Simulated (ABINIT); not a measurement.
# Excitons of GeS (Pnma): kernels and approximations, part 3 of 4

Aim: follow the lowest exciton of GeS (Pnma) as the mesh is refined.

ABINIT 10.8.3; PBE and many-body steps on it, plane waves. Known limits of the many-body steps: not at the basis limit; no spin-orbit coupling; coarse k mesh; bindings not settled in the k mesh.

So far. Step 9 (Empty states on the mesh, 2×6×4 mesh, 70 bands): On this mesh the gap is 1.131 eV. Step 10 (k mesh (2×6×4)): The lowest state lies at 1.533 eV, 0.157 eV under the direct gap.

## (11) Empty states on the mesh, 4×6×6 mesh, 70 bands

This step: DFT, PBE, plane waves, norm-conserving pseudopotentials.

Input file run.abi:

```
acell 3*1.0 Angstrom
rprim 
  10.481000000000 0.000000000000 0.000000000000
  0.000000000000 3.646000000000 0.000000000000
  0.000000000000 0.000000000000 4.299000000000
ntypat 2
znucl 32 16
natom 8
typat 1 1 1 1 2 2 2 2
xred 
  0.122100000000 0.250000000000 0.127700000000
  0.377900000000 0.750000000000 0.627700000000
  0.622100000000 0.250000000000 0.372300000000
  0.877900000000 0.750000000000 0.872300000000
  0.849500000000 0.250000000000 0.502300000000
  0.650500000000 0.750000000000 0.002300000000
  0.349500000000 0.250000000000 0.997700000000
  0.150500000000 0.750000000000 0.497700000000
pp_dirpath "pseudos"
pseudos "Ge.upf, S.upf"
ecut 56
ngkpt 4 6 6
nshiftk 1
shiftk 0 0 0
kptopt 1
chksymbreak 0
iscf -2
irdden 1
istwfk *1
nband 70
nbdbuf 6
tolwfr 1e-09
nstep 60
prtvol 0
indata_prefix "in"
outdata_prefix "out"
tmpdata_prefix "tmp"
```

Started as:

```console
$ OMP_NUM_THREADS=1 mpirun -n 8 abinit run.abi > log
```

Numbers of over 12 decimals in the logs are rounded to 6 here.

Output:

```text
.Version 10.8.3 of ABINIT. v10.8.2 released Aug 2026.

 Symmetries : space group Pn m a (# 62); Bravais oP (primitive ortho.)
[... echo of the input left out ...]
== DATASET  1 ==================================================================
-   mpi_nproc: 8, omp_nthreads: 1 (-1 if OMP is not activated)

--- !DatasetInfo
iteration_state: {dtset: 1, }
dimensions: {natom: 8, nkpt: 48, mband: 70, nsppol: 1, nspinor: 1, nspden: 1, mpw: 22236, }
cutoff_energies: {ecut:  56.0, pawecutdg:  -1.0, }
[...]
0.07115    0.08517    0.11823    0.12356    0.13827    0.16813    0.16843    0.19930
   0.24085    0.29428    0.30193    0.31183    0.31564    0.32459    0.34494    0.37287
   0.40147    0.42485    0.42883    0.43999    0.44894    0.48734
 prteigrs : prtvol=0 or 1, do not print more k-points.

== END DATASET(S) ==============================================================
================================================================================

 -outvars: echo values of variables after computation  --------
            nband          70
             nkpt          48
          spgroup          62
 [... the other variables as echoed above ...]

 Calculation completed.
```

Elapsed: 4.1 min, on 8 MPI ranks of Arm Neoverse V2, shared host; peak memory 2.1 GiB; 33 min of CPU time.

Numbers from this step:

| Property | Result |
| --- | --- |
| gap | 1.131 eV |
| k of the valence top | 0, 0, 0 |
| k of the conduction bottom | 0, 0, 0 |
| least direct gap | 1.131 eV |
| k points computed | 48 |
| lowest point of the top converged band, above the valence top | 2.666 eV |

On this mesh the gap is 1.131 eV.

## (12) k mesh (4×6×6)

This step: Bethe-Salpeter equation on PBE with a scissors shift, plane waves, norm-conserving pseudopotentials.

run.abi: that of step 11 with these lines changed.

```diff
@@ -26,10 +26,21 @@
 chksymbreak 0
-iscf -2
+istwfk *1
+occopt 1
+irdwfk 1
+optdriver 99
+bs_calctype 1
+mbpt_sciss 0.559 eV
+bs_loband 55
+nband 57
+bs_exchange_term 1
+bs_coulomb_term 21
+bs_coupling 0
+bs_algorithm 1
+bs_freq_mesh 0 5 0.05 eV
+zcut 0.1 eV
+ecuteps 3
+ecutwfn 28
+inclvkb 2
+mdf_epsinf 11.84
 irdden 1
-istwfk *1
-nband 70
-nbdbuf 6
-tolwfr 1e-09
-nstep 60
-prtvol 0
 indata_prefix "in"
```

Output:

```text
.Version 10.8.3 of ABINIT. v10.8.2 released Aug 2026.

 Symmetries : space group Pn m a (# 62); Bravais oP (primitive ortho.)
[... echo of the input left out ...]
== DATASET  1 ==================================================================
-   mpi_nproc: 8, omp_nthreads: 1 (-1 if OMP is not activated)

--- !DatasetInfo
iteration_state: {dtset: 1, }
dimensions: {natom: 8, nkpt: 48, mband: 57, nsppol: 1, nspinor: 1, nspden: 1, mpw: 7880, }
cutoff_energies: {ecut:  28.0, pawecutdg:  -1.0, }
[...]
Writing KS-RPA macroscopic dielectric function without local fields to file: out_RPA_NLF_MDF
 Writing GW-RPA macroscopic dielectric function without local fields to file: out_GW_NLF_MDF
 Writing EXC Macroscopic dielectric function to file: out_EXC_MDF

== END DATASET(S) ==============================================================
================================================================================

 -outvars: echo values of variables after computation  --------
           etotal      0.0000000000E+00
            nband          57
             nkpt          48
          spgroup          62
 [... the other variables as echoed above ...]

 Calculation completed.
```

It took 51 s on 8 MPI ranks; peak memory 9.2 GiB; 6.8 min of CPU time.

This step gave:

```yaml
direct_gap_of_the_transition_levels: 1.690 eV
transitions_in_the_window: 288
first_strong_exciton_over_a_fiftieth_of_the_strongest_listed: 1.593 eV
lowest_state: 1.593 eV
binding_of_the_lowest_state_below_the_direct_gap: 0.09668 eV
coulomb_term_of_one_mesh_cell: 0.1204 eV
```

The binding is 0.80 times the screened Coulomb term of one mesh cell (0.12 eV), so it is not shown settled.

The lowest state lies at 1.593 eV, 0.097 eV under the direct gap.

Mean over the three Cartesian directions of q; broadening 0.1 eV; transition window only. Limits: finite bands, cutoff and mesh; no spin-orbit coupling; exciton not shown settled in the k mesh. Table of ε₂ by photon energy; read off at these points:

```csv
photon energy (eV),BSE,no electron-hole interaction,"Kohn-Sham, no shift"
0.00,0,0,0
0.15,0.00993,0.0087,0.0181
0.25,0.0168,0.0146,0.0308
0.40,0.0277,0.0242,0.052
0.55,0.0401,0.0348,0.0774
0.70,0.0546,0.0470,0.110
0.80,0.0660,0.0564,0.139
0.95,0.087,0.0734,0.200
1.10,0.115,0.0953,0.310
1.20,0.140,0.114,0.408
1.35,0.193,0.152,0.711
1.50,0.289,0.209,1.52
1.60,0.393,0.271,3.14
1.75,0.617,0.409,6.03
1.90,1.19,0.693,6.91
2.05,3.24,1.44,5.04
2.15,5.55,2.95,5.26
2.30,7.09,5.94,5.49
2.45,5.11,7.02,6.36
2.55,5.14,5.41,4.84
2.70,5.27,5.27,4.09
2.85,5.53,5.49,2.53
2.90,5.91,5.52,2.37
2.95,5.69,5.90,2.43
3.10,3.78,5.02,2.22
3.25,3.19,4.09,1.52
3.40,2.35,2.60,1.39
3.50,2.43,2.42,1.50
3.65,2.07,2.22,2.30
3.80,1.70,1.55,0.721
3.90,1.43,1.54,0.432
4.05,2.37,1.44,0.318
4.10,2.43,1.88,0.335
4.20,1.20,2.41,0.510
4.30,0.596,1.12,0.591
4.45,0.343,0.450,0.370
4.60,0.373,0.321,0.206
4.75,0.607,0.487,0.107
4.85,0.391,0.613,0.083
5.00,0.274,0.375,0.0629
```

The window of bands is narrower than in the first exciton run, so this row is not like for like with it.

## (13) Empty states on the mesh, 4×8×6 mesh, 70 bands

This step: DFT, PBE, plane waves, norm-conserving pseudopotentials.

run.abi: that of step 12 with these lines changed.

```diff
@@ -21,3 +21,3 @@
 ecut 56
-ngkpt 4 6 6
+ngkpt 4 8 6
 nshiftk 1
@@ -26,21 +26,10 @@
 chksymbreak 0
+iscf -2
+irdden 1
 istwfk *1
-occopt 1
-irdwfk 1
-optdriver 99
-bs_calctype 1
-mbpt_sciss 0.559 eV
-bs_loband 55
-nband 57
-bs_exchange_term 1
-bs_coulomb_term 21
-bs_coupling 0
-bs_algorithm 1
-bs_freq_mesh 0 5 0.05 eV
-zcut 0.1 eV
-ecuteps 3
-ecutwfn 28
-inclvkb 2
-mdf_epsinf 11.84
-irdden 1
+nband 70
+nbdbuf 6
+tolwfr 1e-09
+nstep 60
+prtvol 0
 indata_prefix "in"
```

Output:

```text
.Version 10.8.3 of ABINIT. v10.8.2 released Aug 2026.

 Symmetries : space group Pn m a (# 62); Bravais oP (primitive ortho.)
[... echo of the input left out ...]
== DATASET  1 ==================================================================
-   mpi_nproc: 8, omp_nthreads: 1 (-1 if OMP is not activated)

--- !DatasetInfo
iteration_state: {dtset: 1, }
dimensions: {natom: 8, nkpt: 60, mband: 70, nsppol: 1, nspinor: 1, nspden: 1, mpw: 22250, }
cutoff_energies: {ecut:  56.0, pawecutdg:  -1.0, }
[...]
0.07115    0.08517    0.11823    0.12356    0.13827    0.16813    0.16843    0.19930
   0.24085    0.29428    0.30193    0.31183    0.31564    0.32459    0.34494    0.37287
   0.40147    0.42485    0.42883    0.43999    0.44894    0.48734
 prteigrs : prtvol=0 or 1, do not print more k-points.

== END DATASET(S) ==============================================================
================================================================================

 -outvars: echo values of variables after computation  --------
            nband          70
             nkpt          60
          spgroup          62
 [... the other variables as echoed above ...]

 Calculation completed.
```

Run time: 5.5 min. Hardware: 8 MPI ranks; peak memory 2.4 GiB; 44 min of CPU time.

Numbers from this step:

- gap: 1.131 eV
- k of the valence top: 0, 0, 0
- k of the conduction bottom: 0, 0, 0
- least direct gap: 1.131 eV
- k points computed: 60
- lowest point of the top converged band, above the valence top: 2.666 eV

On this mesh the gap is 1.131 eV.

## (14) k mesh (4×8×6)

This step: Bethe-Salpeter equation on PBE with a scissors shift, plane waves, norm-conserving pseudopotentials.

run.abi: that of step 13 with these lines changed.

```diff
@@ -26,10 +26,21 @@
 chksymbreak 0
-iscf -2
+istwfk *1
+occopt 1
+irdwfk 1
+optdriver 99
+bs_calctype 1
+mbpt_sciss 0.559 eV
+bs_loband 55
+nband 57
+bs_exchange_term 1
+bs_coulomb_term 21
+bs_coupling 0
+bs_algorithm 1
+bs_freq_mesh 0 5 0.05 eV
+zcut 0.1 eV
+ecuteps 3
+ecutwfn 28
+inclvkb 2
+mdf_epsinf 11.84
 irdden 1
-istwfk *1
-nband 70
-nbdbuf 6
-tolwfr 1e-09
-nstep 60
-prtvol 0
 indata_prefix "in"
```

Output:

```text
.Version 10.8.3 of ABINIT. v10.8.2 released Aug 2026.

 Symmetries : space group Pn m a (# 62); Bravais oP (primitive ortho.)
[... echo of the input left out ...]
== DATASET  1 ==================================================================
-   mpi_nproc: 8, omp_nthreads: 1 (-1 if OMP is not activated)

--- !DatasetInfo
iteration_state: {dtset: 1, }
dimensions: {natom: 8, nkpt: 60, mband: 57, nsppol: 1, nspinor: 1, nspden: 1, mpw: 7888, }
cutoff_energies: {ecut:  28.0, pawecutdg:  -1.0, }
[...]
Writing KS-RPA macroscopic dielectric function without local fields to file: out_RPA_NLF_MDF
 Writing GW-RPA macroscopic dielectric function without local fields to file: out_GW_NLF_MDF
 Writing EXC Macroscopic dielectric function to file: out_EXC_MDF

== END DATASET(S) ==============================================================
================================================================================

 -outvars: echo values of variables after computation  --------
           etotal      0.0000000000E+00
            nband          57
             nkpt          60
          spgroup          62
 [... the other variables as echoed above ...]

 Calculation completed.
```

The job ended after 65 s (8 MPI ranks; peak memory 11 GiB).

This step gave:

| Property | Result |
| --- | --- |
| direct gap of the transition levels | 1.690 eV |
| transitions in the window | 384 |
| first strong exciton (over a fiftieth of the strongest listed) | 1.826 eV |
| lowest state | 1.592 eV |
| binding of the lowest state below the direct gap | 0.09787 eV |
| Coulomb term of one mesh cell | 0.1094 eV |

The binding is 0.89 times the screened Coulomb term of one mesh cell (0.11 eV), so it is not shown settled.

The lowest state lies at 1.592 eV, 0.098 eV under the direct gap.

The window of bands is narrower than in the first exciton run, so this row is not like for like with it.

## (15) Empty states on the mesh, 4×10×8 mesh, 70 bands

This step: DFT, PBE, plane waves, norm-conserving pseudopotentials.

run.abi: that of step 14 with these lines changed.

```diff
@@ -21,3 +21,3 @@
 ecut 56
-ngkpt 4 8 6
+ngkpt 4 10 8
 nshiftk 1
@@ -26,21 +26,10 @@
 chksymbreak 0
+iscf -2
+irdden 1
 istwfk *1
-occopt 1
-irdwfk 1
-optdriver 99
-bs_calctype 1
-mbpt_sciss 0.559 eV
-bs_loband 55
-nband 57
-bs_exchange_term 1
-bs_coulomb_term 21
-bs_coupling 0
-bs_algorithm 1
-bs_freq_mesh 0 5 0.05 eV
-zcut 0.1 eV
-ecuteps 3
-ecutwfn 28
-inclvkb 2
-mdf_epsinf 11.84
-irdden 1
+nband 70
+nbdbuf 6
+tolwfr 1e-09
+nstep 60
+prtvol 0
 indata_prefix "in"
```

Output:

```text
.Version 10.8.3 of ABINIT. v10.8.2 released Aug 2026.

 Symmetries : space group Pn m a (# 62); Bravais oP (primitive ortho.)
[... echo of the input left out ...]
== DATASET  1 ==================================================================
-   mpi_nproc: 8, omp_nthreads: 1 (-1 if OMP is not activated)

--- !DatasetInfo
iteration_state: {dtset: 1, }
dimensions: {natom: 8, nkpt: 90, mband: 70, nsppol: 1, nspinor: 1, nspden: 1, mpw: 22260, }
cutoff_energies: {ecut:  56.0, pawecutdg:  -1.0, }
[...]
0.07115    0.08517    0.11823    0.12356    0.13827    0.16813    0.16843    0.19930
   0.24085    0.29428    0.30193    0.31183    0.31564    0.32459    0.34494    0.37287
   0.40147    0.42485    0.42883    0.43999    0.44894    0.48734
 prteigrs : prtvol=0 or 1, do not print more k-points.

== END DATASET(S) ==============================================================
================================================================================

 -outvars: echo values of variables after computation  --------
            nband          70
             nkpt          90
          spgroup          62
 [... the other variables as echoed above ...]

 Calculation completed.
```

Wall time 8.1 min (8 MPI ranks); peak memory 3.1 GiB; 65 min of CPU time.

Numbers from this step:

| Property | Result |
| --- | --- |
| gap | 1.131 eV |
| k of the valence top | 0, 0, 0 |
| k of the conduction bottom | 0, 0, 0 |
| least direct gap | 1.131 eV |
| k points computed | 90 |
| lowest point of the top converged band, above the valence top | 2.666 eV |

On this mesh the gap is 1.131 eV.

## (16) k mesh (4×10×8)

This step: Bethe-Salpeter equation on PBE with a scissors shift, plane waves, norm-conserving pseudopotentials.

run.abi: that of step 15 with these lines changed.

```diff
@@ -26,10 +26,21 @@
 chksymbreak 0
-iscf -2
+istwfk *1
+occopt 1
+irdwfk 1
+optdriver 99
+bs_calctype 1
+mbpt_sciss 0.559 eV
+bs_loband 55
+nband 57
+bs_exchange_term 1
+bs_coulomb_term 21
+bs_coupling 0
+bs_algorithm 1
+bs_freq_mesh 0 5 0.05 eV
+zcut 0.1 eV
+ecuteps 3
+ecutwfn 28
+inclvkb 2
+mdf_epsinf 11.84
 irdden 1
-istwfk *1
-nband 70
-nbdbuf 6
-tolwfr 1e-09
-nstep 60
-prtvol 0
 indata_prefix "in"
```

Output:

```text
.Version 10.8.3 of ABINIT. v10.8.2 released Aug 2026.

 Symmetries : space group Pn m a (# 62); Bravais oP (primitive ortho.)
[... echo of the input left out ...]
== DATASET  1 ==================================================================
-   mpi_nproc: 8, omp_nthreads: 1 (-1 if OMP is not activated)

--- !DatasetInfo
iteration_state: {dtset: 1, }
dimensions: {natom: 8, nkpt: 90, mband: 57, nsppol: 1, nspinor: 1, nspden: 1, mpw: 7880, }
cutoff_energies: {ecut:  28.0, pawecutdg:  -1.0, }
[...]
Writing KS-RPA macroscopic dielectric function without local fields to file: out_RPA_NLF_MDF
 Writing GW-RPA macroscopic dielectric function without local fields to file: out_GW_NLF_MDF
 Writing EXC Macroscopic dielectric function to file: out_EXC_MDF

== END DATASET(S) ==============================================================
================================================================================

 -outvars: echo values of variables after computation  --------
           etotal      0.0000000000E+00
            nband          57
             nkpt          90
          spgroup          62
 [... the other variables as echoed above ...]

 Calculation completed.
```

Elapsed: 1.8 min, on 8 MPI ranks; peak memory 17 GiB.

Numbers from this step:

```yaml
direct_gap_of_the_transition_levels: 1.690 eV
transitions_in_the_window: 640
first_strong_exciton_over_a_fiftieth_of_the_strongest_listed: 1.598 eV
lowest_state: 1.598 eV
binding_of_the_lowest_state_below_the_direct_gap: 0.09223 eV
coulomb_term_of_one_mesh_cell: 0.09224 eV
```

The binding is 1.00 times the screened Coulomb term of one mesh cell (0.09 eV), so it is not shown settled.

The lowest state lies at 1.598 eV, 0.092 eV under the direct gap.

Mean over the three Cartesian directions of q; broadening 0.1 eV; transition window only. Limits: finite bands, cutoff and mesh; no spin-orbit coupling; exciton not shown settled in the k mesh. The ε₂ by photon energy; read off at these points:

```csv
photon energy (eV),BSE,no electron-hole interaction,"Kohn-Sham, no shift"
0.00,0,0,0
0.15,0.0097,0.00837,0.0173
0.25,0.0164,0.0141,0.0294
0.40,0.0271,0.0233,0.0496
0.55,0.0391,0.0334,0.0737
0.70,0.0532,0.0451,0.105
0.80,0.0642,0.0541,0.132
0.95,0.0846,0.0703,0.190
1.10,0.112,0.0911,0.292
1.20,0.136,0.109,0.407
1.35,0.188,0.144,0.685
1.50,0.281,0.198,1.40
1.60,0.393,0.256,2.89
1.75,0.641,0.405,5.34
1.90,1.12,0.672,5.66
2.05,3.09,1.33,4.12
2.15,5.31,2.72,5.54
2.20,5.89,3.70,6.53
2.30,5.55,5.25,7.43
2.45,4.30,5.71,6.45
2.55,4.63,4.40,5.61
2.70,7.39,5.37,3.75
2.85,6.04,7.49,2.68
2.95,5.45,6.75,2.58
3.10,4.31,5.69,2.37
3.25,3.06,3.85,1.70
3.40,2.50,2.72,1.68
3.50,2.68,2.56,1.56
3.65,2.08,2.42,0.880
3.80,1.71,1.72,1.24
3.90,1.65,1.69,1.17
4.05,1.09,1.60,0.654
4.20,0.989,0.892,0.487
4.30,1.27,1.04,0.435
4.45,0.822,1.21,0.262
4.60,0.471,0.684,0.150
4.75,0.439,0.486,0.0937
4.85,0.304,0.452,0.0765
5.00,0.186,0.273,0.0604
```

The window of bands is narrower than in the first exciton run, so this row is not like for like with it.

## (17) Empty states on the mesh, 4×10×10 mesh, 70 bands

This step: DFT, PBE, plane waves, norm-conserving pseudopotentials.

run.abi: that of step 16 with these lines changed.

```diff
@@ -21,3 +21,3 @@
 ecut 56
-ngkpt 4 10 8
+ngkpt 4 10 10
 nshiftk 1
@@ -26,21 +26,10 @@
 chksymbreak 0
+iscf -2
+irdden 1
 istwfk *1
-occopt 1
-irdwfk 1
-optdriver 99
-bs_calctype 1
-mbpt_sciss 0.559 eV
-bs_loband 55
-nband 57
-bs_exchange_term 1
-bs_coulomb_term 21
-bs_coupling 0
-bs_algorithm 1
-bs_freq_mesh 0 5 0.05 eV
-zcut 0.1 eV
-ecuteps 3
-ecutwfn 28
-inclvkb 2
-mdf_epsinf 11.84
-irdden 1
+nband 70
+nbdbuf 6
+tolwfr 1e-09
+nstep 60
+prtvol 0
 indata_prefix "in"
```

Output:

```text
.Version 10.8.3 of ABINIT. v10.8.2 released Aug 2026.

 Symmetries : space group Pn m a (# 62); Bravais oP (primitive ortho.)
[... echo of the input left out ...]
== DATASET  1 ==================================================================
-   mpi_nproc: 8, omp_nthreads: 1 (-1 if OMP is not activated)

--- !DatasetInfo
iteration_state: {dtset: 1, }
dimensions: {natom: 8, nkpt: 108, mband: 70, nsppol: 1, nspinor: 1, nspden: 1, mpw: 22260, }
cutoff_energies: {ecut:  56.0, pawecutdg:  -1.0, }
[...]
0.07115    0.08517    0.11823    0.12356    0.13827    0.16813    0.16843    0.19930
   0.24085    0.29428    0.30193    0.31183    0.31564    0.32459    0.34494    0.37287
   0.40147    0.42485    0.42883    0.43999    0.44894    0.48734
 prteigrs : prtvol=0 or 1, do not print more k-points.

== END DATASET(S) ==============================================================
================================================================================

 -outvars: echo values of variables after computation  --------
            nband          70
             nkpt         108
          spgroup          62
 [... the other variables as echoed above ...]

 Calculation completed.
```

Elapsed: 9.3 min, on 8 MPI ranks; peak memory 3.5 GiB.

This step gave:

```
gap                                                           : 1.126 eV
k of the valence top                                          : 0, 0, 0.3
k of the conduction bottom                                    : 0, 0, 0
least direct gap                                              : 1.131 eV
k points computed                                             : 108
lowest point of the top converged band, above the valence top : 2.662 eV
```

On this mesh the gap is 1.126 eV.

(Continued in part 4 of 4.)

[Paths, hosts, dates, memory and timing lines, banners, echoed tables and standing remarks are left out of the program output.]

[Logs are printed without paths, hosts, clocks, repeated set-up lines and the standing remarks that a program may print on its own settings, such as how far it seeks lower states.]

[Runs of the session that timed out or met a known fault of the program may be left out.]

[Hosts, paths, dates, database ids (printed as entryN), source tags and the programs' standing remarks are cut or masked in the printed files.]

[G0W0 gaps are taken among the corrected bands and points alone; a level outside them can change the order at an edge.]

[Where the unnamed code stands beside ABINIT at settings called matched, ABINIT's density can come from a denser mesh and the files from another edition; pairs whose starting gaps differed by over 0.03 eV were left out, so agreement reads better than it is.]
